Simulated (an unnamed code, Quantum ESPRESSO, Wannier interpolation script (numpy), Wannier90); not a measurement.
# NaIn: spin Hall conductivity from Wannier functions

Wanted: a Wannier model of NaIn with spin–orbit coupling and its spin Hall conductivity.

Program: the unnamed code. Level of theory: PBE, plane waves, spinors with spin–orbit coupling; Wannier interpolation. Results are calculated unless marked as measured.

The database entry behind the starting cell is an old determination (1933), so it need not match the best structure at ambient conditions.

### 1. The structure

Symmetry: Fd-3m, No. 227, cubic system. Conventional cell: a = 7.312 Å, b = 7.312 Å, c = 7.312 Å, α = 90.00°, β = 90.00°, γ = 90.00°. Na has 4 Na at 3.17 Å and 4 In at 3.17 Å nearest. Nearest to In lie 4 In at 3.17 Å and 4 Na at 3.17 Å. Farther neighbours are not listed.

The cell is taken from the Crystallography Open Database. 

### 2. SCF on spinors

A spin Hall current needs spin–orbit coupling here, so the states are spinors from the start. The run fixes the density and the energy scale for the windows of the Wannier step. A path through the zone is solved too, as a test for the model.

Input file input.yaml:

```yaml
crystal:
  lattice:
    - [0.0, 3.656, 3.656]
    - [3.656, 0.0, 3.656]
    - [3.656, 3.656, 0.0]
  atoms:
    - { symbol: Na, position: [0.0, 0.0, 0.0] }
    - { symbol: Na, position: [0.25, 0.25, 0.25] }
    - { symbol: In, position: [0.5, 0.5, 0.5] }
    - { symbol: In, position: [0.75, 0.75, 0.75] }
kpoints:
  mp_grid: { grid: [4, 4, 4] }
  band_path:
    path:
      - [0.0, 0.0, 0.0]
      - [0.5, 0.0, 0.5]
      - [0.625, 0.25, 0.625]
      - [0.375, 0.375, 0.75]
      - [0.0, 0.0, 0.0]
      - [0.5, 0.5, 0.5]
    npoints: 15
scf:
  occupations: { method: fermi_dirac, width: 0.05 }
  n_extra_bands: 26
  max_iter: 120
hamiltonian:
  xc: pbe
magnetization:
  noncollinear: true
  spin_orbit: true
output:
  write_bands: true
  eigenvalues: true
checkpoint:
  write: ck
```

The run is started by

```
> dft run input.yaml --threads 4 --pin off --max-ram 9216MiB --backend cpu --events-out ev --progress --plain --runs-dir out
```

Numbers of over 12 decimals in the logs are rounded to 6 here.

The program printed:

```text
scf.n_extra_bands = 26 over 44 filled bands (N_el = 44.0): the run solves 70 bands
Engine: dft, aarch64-unknown-linux-gnu
Pseudopotentials: kind: paw_fr
Pseudopotential: Na, paw_fr, valence charge 9, recommended cutoff 420 eV (normal), Na.paw#standard-fr
Pseudopotential: In, paw_fr, valence charge 13, recommended cutoff 420 eV (normal), In.paw#standard-fr
Functional definition: PBE
  parameter kappa = 0.804
  parameter beta = 0.066725
  exchange = pbe_x(kappa = kappa, mu = beta*pi^2/3)
  correlation = pbe_c(beta = beta)
non-collinear run that drives no moment, with spin-orbit: no starting moment large enough to seed its density (crystal.atoms[].spin), no starting occupations that ask for one, no magnetisation constraint and no magnetic field, so the semilocal B_xc is pinned to zero
Crystal: 4 atoms, lattice volume = 97.735 Å³
Basis set: ecut = 420 eV, 1917 PW (Γ)
Bands: 70, of which v1, the nominal top of the filled ones, is band 44 counted from 1 (43 counted from 0)
Symmetry: 48 space group operations + 48 with time reversal
Magnetic group: BNS 227.129 (UNI 1631), of the structure as read, at distance tolerance 4.6e-5 Å
k-points: 8 of 64
Projection manifold: j_resolved (fully-relativistic pseudo-atomic orbitals)
Non-local potential: Na, projectors of the file, l = 0: 3, l = 1: 4, l = 2: 2
Non-local potential: In, projectors of the file, l = 0: 2, l = 1: 4, l = 2: 4, l = 3: 4
PAW form: soft (Blöchl's): semilocal exchange-correlation on the pseudo side does not see the compensation charge
PAW one-centre angular grid: Na, 110 points (default); XC on 185 of its mesh's 2595 points in the sphere
PAW one-centre angular grid: In, 590 points (default); XC on 64 Gauss nodes
Initial density: superposition of atomic densities (chi_scale 0.1, normalization cell, long waves kept (reshape's long-wave potential 0.00 eV rms))
Initial wavefunctions: pseudopotential atomic-orbital guess
Functional: x = pbe(κ = 0.804, μ = 0.219515), c = pbe(β = 0.066725)
SCF iter   1: F=—  HF=-14173.411171 eV  |F-HF|=—  |Δ(HF+E_count)|=         —  Δρ=3.69e-2  dr2=1.59e0  dr2_m=0.00e0 (ungated)  ethr=3.10e-3  |M|=0.00e0 ∫|m|=0.00e0 μB  |m|>n=0.0e0 m-floor=0.0e0 τ_xc=0.0e0  β_m=0.30  ⟨swp⟩=7.0  Hψ=1458  notcnv=0  defer=74
preconditioner: auto → none  [insulator: Δε(μ)=0.180 eV  Ē_g=16.519 eV  σ=0.050 eV  W_gap=0.71  n_scr=14 (ndim 8)  ℏωp=19.9 eV  f_vac=0.000  D(μ)=1.97/eV (n_scr^D=14)  ε∞_Penn≈2.4]
SCF iter   2: F=—  HF=-14172.821113 eV  |F-HF|=—  |Δ(HF+E_count)|=   5.90e-1  Δρ=1.78e-2  dr2=2.75e-1  dr2_m=0.00e0 (ungated)  ethr=3.10e-3  |M|=0.00e0 ∫|m|=0.00e0 μB  |m|>n=0.0e0 m-floor=0.0e0 τ_xc=0.0e0  β_m=0.39  ⟨swp⟩=3.1  Hψ=517  notcnv=0  defer=140
SCF iter   3: F=—  HF=-14172.755395 eV  |F-HF|=—  |Δ(HF+E_count)|=   6.57e-2  Δρ=7.24e-3  dr2=2.83e-2  dr2_m=0.00e0 (ungated)  ethr=6.25e-4  |M|=0.00e0 ∫|m|=0.00e0 μB  |m|>n=0.0e0 m-floor=0.0e0 τ_xc=0.0e0  β_m=0.65  ⟨swp⟩=2.5  Hψ=407  notcnv=0  defer=140
SCF iter   4: F=—  HF=-14172.761672 eV  |F-HF|=—  |Δ(HF+E_count)|=   6.28e-3  Δρ=1.04e-3  dr2=5.24e-4  dr2_m=0.00e0 (ungated)  ethr=6.43e-5  |M|=0.00e0 ∫|m|=0.00e0 μB  |m|>n=0.0e0 m-floor=0.0e0 τ_xc=0.0e0  β_m=0.59  ⟨swp⟩=2.0  Hψ=244  notcnv=0  defer=140
SCF iter   5: F=—  HF=-14172.761502 eV  |F-HF|=—  |Δ(HF+E_count)|=   1.70e-4  Δρ=1.70e-4  dr2=2.07e-5  dr2_m=0.00e0 (ungated)  ethr=1.19e-6  |M|=0.00e0 ∫|m|=0.00e0 μB  |m|>n=0.0e0 m-floor=0.0e0 τ_xc=0.0e0  β_m=0.80  ⟨swp⟩=2.1  Hψ=385  notcnv=0  defer=140
SCF iter   6: F=—  HF=-14172.761478 eV  |F-HF|=—  |Δ(HF+E_count)|=   2.49e-5  Δρ=3.20e-5  dr2=9.27e-7  dr2_m=0.00e0 (ungated)  ethr=4.70e-8  |M|=0.00e0 ∫|m|=0.00e0 μB  |m|>n=0.0e0 m-floor=0.0e0 τ_xc=0.0e0  β_m=0.76  ⟨swp⟩=1.9  Hψ=310  notcnv=0  defer=140
SCF iter   7: F=-14172.761477 eV  HF=-14172.761477 eV  |F-HF|=7.52e-9  |Δ(HF+E_count)|=   2.04e-7  Δρ=5.08e-6  dr2=1.41e-8  dr2_m=0.00e0 (ungated)  ethr=2.27e-10  |M|=0.00e0 ∫|m|=0.00e0 μB  |m|>n=0.0e0 m-floor=0.0e0 τ_xc=0.0e0  ⟨swp⟩=12.8  Hψ=1605  notcnv=0
SCF 1 converged in 7 iterations: F = -14172.761477 eV  dr2 = 1.41e-8
  greatest PAW one-centre occupation: 0.999 electrons in one spin orbital (limit 2), on the Na atom at site 1 (counted from 0), in its partial waves of l = 0
NSCF: frozen V_eff on 76 k-points
SCF converged after 7 iterations
Magnetization: |M| = 0.0000 μB,  M = (+0.0000, +0.0000, +0.0000) μB
Absolute magnetization: 0.0000 μB (∫|m|)
  site 0: m = (+0.0000, +0.0000, +0.0000) μB, |m| = 0.0000 μB  (R = 1.31 Å)
  site 1: m = (+0.0000, +0.0000, +0.0000) μB, |m| = 0.0000 μB  (R = 1.31 Å)
  site 2: m = (+0.0000, +0.0000, +0.0000) μB, |m| = 0.0000 μB  (R = 1.31 Å)
  site 3: m = (+0.0000, +0.0000, +0.0000) μB, |m| = 0.0000 μB  (R = 1.31 Å)
Free energy (F): -14172.761477 eV
Harris-Foulkes:  -14172.761477 eV  (|F-HF|=7.52e-9)
Internal energy: -14172.740217 eV  (E = F + TS)
E sigma→0 (E₀):  -14172.750847 eV
Entropy (-TS):   -0.021260 eV (-5.315 meV/atom)
Fermi energy:    7.472869 eV
--- Per-component energies (eV) ---
  E_band       = -497.430624
  E_kinetic    = 727.516180
  E_local      = -4777.874292  (includes V_loc(G=0)·N_el)
  E_nonlocal   = 962.087391
  E_hartree    = 1786.298601
  E_xc         = -510.300702
  E_vxc        = -300.799897  (∫ρ·V_xc dr)
  E_paw        = -8836.670061  (= ΣΔE_a)
  E_vpaw       = -680.962048  (= ΣTr[D̂ρ^β])
  E_aug_tail   = -0.000018  (compensation charges beyond the density's cutoff)
  E_ewald      = -3523.797315
  E_smearing   = -0.021260  (= −TS)
  E_closure    = 0.000000  (closes the sum)
  Σ components = -14172.761477   (vs F -14172.761477, Δ=0.00e0)
--- Band table (eV; the first three rows and the last of 8) ---
  k-point 0: bands = [... 40 lower, 7.9196, 7.9196, 8.3371, 8.3371, 8.3371, 8.3371, 8.8406, 8.8406, ... 22 higher]
  k-point 1: bands = [... 40 lower, 7.3004, 7.3004, 7.5271, 7.5271, 7.5584, 7.5584, 9.6641, 9.6641, ... 22 higher]
  k-point 2: bands = [... 40 lower, 6.9357, 6.9357, 7.1951, 7.1951, 7.1956, 7.1956, 9.5166, 9.5166, ... 22 higher]
  k-point 7: bands = [... 40 lower, 5.0294, 5.0294, 5.1206, 5.1206, 9.7885, 9.7885, 9.9341, 9.9341, ... 22 higher]
```

Wall time 38 s (4 threads of Arm Neoverse N1, shared host); peak memory 0.91 GiB; 2.5 min of CPU time.

Numbers from this step:

- Fermi energy: 7.473 eV

The run, held to time reversal, converged; its Fermi energy lies at 7.47 eV on this program's zero.

### 3. The Wannier set

Hall sums need up to millions of k-points, far too many to solve directly. Wannier functions carry the Hamiltonian from a coarse mesh to any point. States in the frozen window are kept exactly on the mesh, and the wide outer window gives the s and p orbitals states to project on.

Trial orbitals: Na 3s, Na 3p, In 5s and In 5p (32 spinor functions). The windows are counted from the Fermi energy of the run before: outer to 29.6 eV above it, frozen to 2.0 eV.

input.yaml, the sections that differ from step 2:

```yaml
kpoints:
  mp_grid: { grid: [4, 4, 4] }
checkpoint:
  read: ck
output:
  wannier:
    kmesh: [3, 3, 3]
    projections:
      - { species: Na, l: s, shell: 3 }
      - { species: Na, l: p, shell: 3 }
      - { species: In, l: s, shell: 5 }
      - { species: In, l: p, shell: 5 }
    seedname: w
    disentanglement: { window: [-0.67, 37.02], frozen_window: [-0.67, 9.47] }
# crystal, scf, hamiltonian, magnetization: as in step 2
```

The program printed:

```text
Na: the file doesn't list 3p, so it is added from the neutral free atom; the dataset's partial waves leave at most 1.8e-2 of an orbital's norm unspanned inside its sphere
[...]
Crystal: 4 atoms, lattice volume = 97.735 Å³
Basis set: ecut = 420 eV, 1917 PW (Γ)
Bands: 70, of which v1, the nominal top of the filled ones, is band 44 counted from 1 (43 counted from 0)
[... 1 set-up line left out ...]
[...]
k-points: 8 of 64
Projection manifold: j_resolved (fully-relativistic pseudo-atomic orbitals)
[...]
Stability of the state it starts from, as read at its close in the noncollinear treatment: not read negative (Ritz values of 1 − χ₀K, real part plus size of imaginary part, from 0.94 to 1.0, by its mixing steps under the symmetry group of the SCF that read it)
[...]
iter 1 solved again at ethr=7.29e-7 eV; its pass at ethr=3.10e-3 eV (dr2=3.21e-4 eV) is discarded
SCF iter   1: F=—  HF=-14172.761504 eV  |F-HF|=—  |Δ(HF+E_count)|=         —  Δρ=5.02e-6  dr2=1.41e-8  dr2_m=0.00e0 (ungated)  ethr=7.29e-7  |M|=0.00e0 ∫|m|=0.00e0 μB  |m|>n=0.0e0 m-floor=0.0e0 τ_xc=0.0e0  β_m=0.30  ⟨swp⟩=5.5  Hψ=2110  notcnv=0  defer=4
eigensolver tolerance schedule: the retry pair's looser diagonalisation over-reported the residual by 22799.85 of it (diagonalisation noise at an unbounded share of the residual, at the tolerance the schedule requests for it); recorded, not acted on — ethr = c·dr2/N_el stays at c = 1.0e-1
[...]
spin=Noncollinear: Kerker preconditioning applied to the charge; magnetization (m_x, m_y, m_z) channels mix plain (no charge-response kernel on spin).
SCF iter   2: F=—  HF=-14172.761477 eV  |F-HF|=—  |Δ(HF+E_count)|=   2.71e-5  Δρ=3.84e-6  dr2=8.84e-9  dr2_m=0.00e0 (ungated)  ethr=3.20e-11  |M|=0.00e0 ∫|m|=0.00e0 μB  |m|>n=0.0e0 m-floor=0.0e0 τ_xc=0.0e0  β_m=0.65  ⟨swp⟩=11.0  Hψ=1310  notcnv=0
SCF iter   3: F=-14172.761477 eV  HF=-14172.761477 eV  |F-HF|=2.00e-10  |Δ(HF+E_count)|=   7.13e-9  Δρ=1.05e-6  dr2=1.08e-9  dr2_m=0.00e0 (ungated)  ethr=2.01e-11  |M|=0.00e0 ∫|m|=0.00e0 μB  |m|>n=0.0e0 m-floor=0.0e0 τ_xc=0.0e0  ⟨swp⟩=1.0  Hψ=739  notcnv=0
SCF 1 converged in 3 iterations: F = -14172.761477 eV  dr2 = 1.08e-9
[...]
NSCF: frozen V_eff on 6 k-points
WARN: eigensolver did not converge (k=0): 4 band(s) unlocked after 20 sweeps at ethr=2.72e-12 eV (storage-precision floor; scheduled 1.00e-12 eV) (lowest unlocked band 66, counted from 0; max residual 2.72e-2 eV among the unlocked bands, 2.72e-2 eV over every band; other slots of this pass that fall short are told together in one closing line; warning suppressed until the next SCF loop or pass starts)
the Wannier pass solved 6 of the 27 points of its mesh, and has the states at the others by symmetry: states obtained by the crystal's operations at points that were solved too leave a residual of 3.38e-13 eV (read by the count's bands and the next), within 4.76e-6 eV
[...]
SCF converged after 3 iterations
Magnetization: |M| = 0.0000 μB,  M = (+0.0000, +0.0000, +0.0000) μB
Absolute magnetization: 0.0000 μB (∫|m|)
  site 0: m = (+0.0000, +0.0000, +0.0000) μB, |m| = 0.0000 μB  (R = 1.31 Å)
  site 1: m = (+0.0000, +0.0000, +0.0000) μB, |m| = 0.0000 μB  (R = 1.31 Å)
  site 2: m = (+0.0000, +0.0000, +0.0000) μB, |m| = 0.0000 μB  (R = 1.31 Å)
  site 3: m = (+0.0000, +0.0000, +0.0000) μB, |m| = 0.0000 μB  (R = 1.31 Å)
Free energy (F): -14172.761477 eV
[...]
Internal energy: -14172.740217 eV  (E = F + TS)
E sigma→0 (E₀):  -14172.750847 eV
Entropy (-TS):   -0.021260 eV (-5.315 meV/atom)
Fermi energy:    7.472872 eV
[...]
--- Band table (eV; the first three rows and the last of 8) ---
  k-point 0: bands = [... 40 lower, 7.9196, 7.9196, 8.3371, 8.3371, 8.3371, 8.3371, 8.8406, 8.8406, ... 22 higher]
  k-point 1: bands = [... 40 lower, 7.3004, 7.3004, 7.5272, 7.5272, 7.5584, 7.5584, 9.6641, 9.6641, ... 22 higher]
  k-point 2: bands = [... 40 lower, 6.9357, 6.9357, 7.1951, 7.1951, 7.1956, 7.1956, 9.5166, 9.5166, ... 22 higher]
  k-point 7: bands = [... 40 lower, 5.0294, 5.0294, 5.1206, 5.1206, 9.7886, 9.7886, 9.9341, 9.9341, ... 22 higher]
```

The job ended after 86 s (4 threads; peak memory 1.7 GiB; 5.2 min of CPU time).

The run warns that some states missed the solver's threshold; the test on the path below shows whether that reached the model.

The run wrote the overlaps, projections and energies for the next step.

### 4. Berry-phase sums

Now the model is summed over the zone. Several meshes show the convergence; the finer ones use the symmetry of the state to skip equivalent points.

A script picks the subspace from the projections, lowers the spread by a short descent, and takes spin and orbital operators from the orthonormalised projections. Pairs of states closer than 0.02 eV are damped in the spin and orbital sums (the key broadening serves the optics alone). Meshes are rounded to multiples of the Wannier mesh, and the results are averaged over the point group, which imposes its zeros and equalities. The tops of the windows are set anew from the energies on the Wannier mesh. The key l_leaves_out drops the listed p shells from the orbital operator. 

Input file berry.in:

```
seed = w
model = projections
fermi_energy = 7.47287
temperature = 300
threads = 4
electrons = 8
meshes = 24 24 24  51 51 51  75 75 75
reduce_mesh = true
outer_window = -0.67 36.26
frozen_window = -0.67 9.47
subspace_iterations = 15
spread_steps = 150
start = atomic
l_leaves_out = 3 4  # p shells of the metals
broadening = 0.1
bands_file = bands.tsv
path = 0 0 0  0.5 0 0.5  0.625 0.25 0.625  0.375 0.375 0.75  0 0 0  0.5 0.5 0.5
check_window = 1.5
```

The run is started by

```
> python berry.py berry.in
```

The program printed:

```text
Wannier interpolation of Berry-phase quantities

 bands 150, functions 32, k-points 27 (3 3 3), neighbours 8
 states in the outer window: 96 to 112; frozen: 10 to 16
 subspace: Omega_I = 40.3066 A^2 after 15 iterations; least singular value of the projections 7.85e-02; spread descent 16 steps; share on the trial orbitals 0.9527
 total spread 67.1656 A^2
   n      centre (A)                     spread (A^2)
   1    0.0000    0.0000    0.0000     2.3064
   2    0.0000    0.0000    0.0000     2.3064
   3    1.8280    1.8280    1.8280     2.3064
   4    1.8280    1.8280    1.8280     2.3064
   5    0.0000    0.0000    0.0000     2.2042
   6    0.0000    0.0000    0.0000     2.2042
[...]
sums are averaged over 96 operations of the point group (48 with time reversal)
 Fermi level of the model for 8 electrons at 300 K: 7.6528 eV (+180 meV from the typed one)

 bands on the path within 1.5 eV of the Fermi level: miss against the run's own, r.m.s. 155.4 meV, largest 583 meV (752 levels)
 model ready after 11 s

 anomalous Hall conductivity at the Fermi level (S/cm)
   mesh            T = 0: yz          zx          xy    |  T: yz          zx          xy       seconds   points summed
   24   24   24          0.0         0.0         0.0  |         0.0         0.0         0.0      15.8     13824
   51   51   51          0.0         0.0         0.0  |         0.0         0.0         0.0       5.1      4455
   75   75   75          0.0         0.0         0.0  |         0.0         0.0         0.0      13.5     12285
 mesh 24 24 24: spin Hall z:xy x:yz y:zx     254.8     254.8     254.8; orbital    -559.0    -559.0    -559.0; Nernst   0.000   0.000   0.000
 mesh 51 51 51: spin Hall z:xy x:yz y:zx     339.4     339.4     339.4; orbital    -563.2    -563.2    -563.2; Nernst   0.000   0.000   0.000
 mesh 75 75 75: spin Hall z:xy x:yz y:zx     288.4     288.4     288.4; orbital    -562.2    -562.2    -562.2; Nernst   0.000   0.000   0.000
 largest part removed by the averaging on the shifted mesh 24 24 24 (noise of model and mesh): ahc 0, shc 51, ohc 97

 at the Fermi level, T = 300 K: states below 8.001, density of states 0.844 /eV a cell
[...]
plasma energies xx yy zz (eV):    4.245    4.245    4.245
[...]
spin Hall conductivity ((hbar/e) S/cm); rows current, columns field
   x         0.0        0.0        0.0
             0.0        0.0      288.4
             0.0     -288.4        0.0
   y         0.0        0.0     -288.4
             0.0        0.0        0.0
           288.4        0.0        0.0
   z         0.0      288.4        0.0
          -288.4        0.0        0.0
             0.0        0.0        0.0
 orbital (atom-centred) Hall conductivity ((hbar/e) S/cm); rows current, columns field
   x         0.0        0.0        0.0
             0.0        0.0     -562.2
             0.0      562.2        0.0
   y         0.0        0.0      562.2
             0.0        0.0        0.0
          -562.2        0.0        0.0
   z         0.0     -562.2        0.0
           562.2        0.0        0.0
             0.0        0.0        0.0
[...]
done after 46 s
```

Elapsed: 46 s, on 4 threads; peak memory 0.41 GiB.

The model misses the run's bands near the Fermi energy by more than 50 meV r.m.s. or 400 meV, so its sums are not taken as properties.

Read from the output:

| Property | Result |
| --- | --- |
| least singular value of the projections | 0.07853 |
| miss along the path near the Fermi energy, r.m.s. | 0.1554 eV |
| miss along the path near the Fermi energy, largest | 0.5833 eV |

### 5. Summary of results

| Item | Value |
| --- | --- |
| Hall conductivities | none obtained |

In words: No Hall value is taken from this chain: the model missed its limits, as told above.

[Logs and program files are shortened in this print: banners, set-up blocks, solver, clock and traceback lines can be left out without a mark of their own.]

[Logs are printed without paths, hosts, clocks, repeated set-up lines and the standing remarks that a program may print on its own settings, such as how far it seeks lower states.]

[Hosts, paths, dates, database ids (printed as entryN), source tags and the programs' standing remarks are cut or masked in the printed files.]

[Where a cell is said to come from a database of computed structures, the database is the Materials Project.]

[Lattice constants of own cells that a recipe calls measured were typed without a cited source.]

[This study's Quantum ESPRESSO runs used version 7.5.]
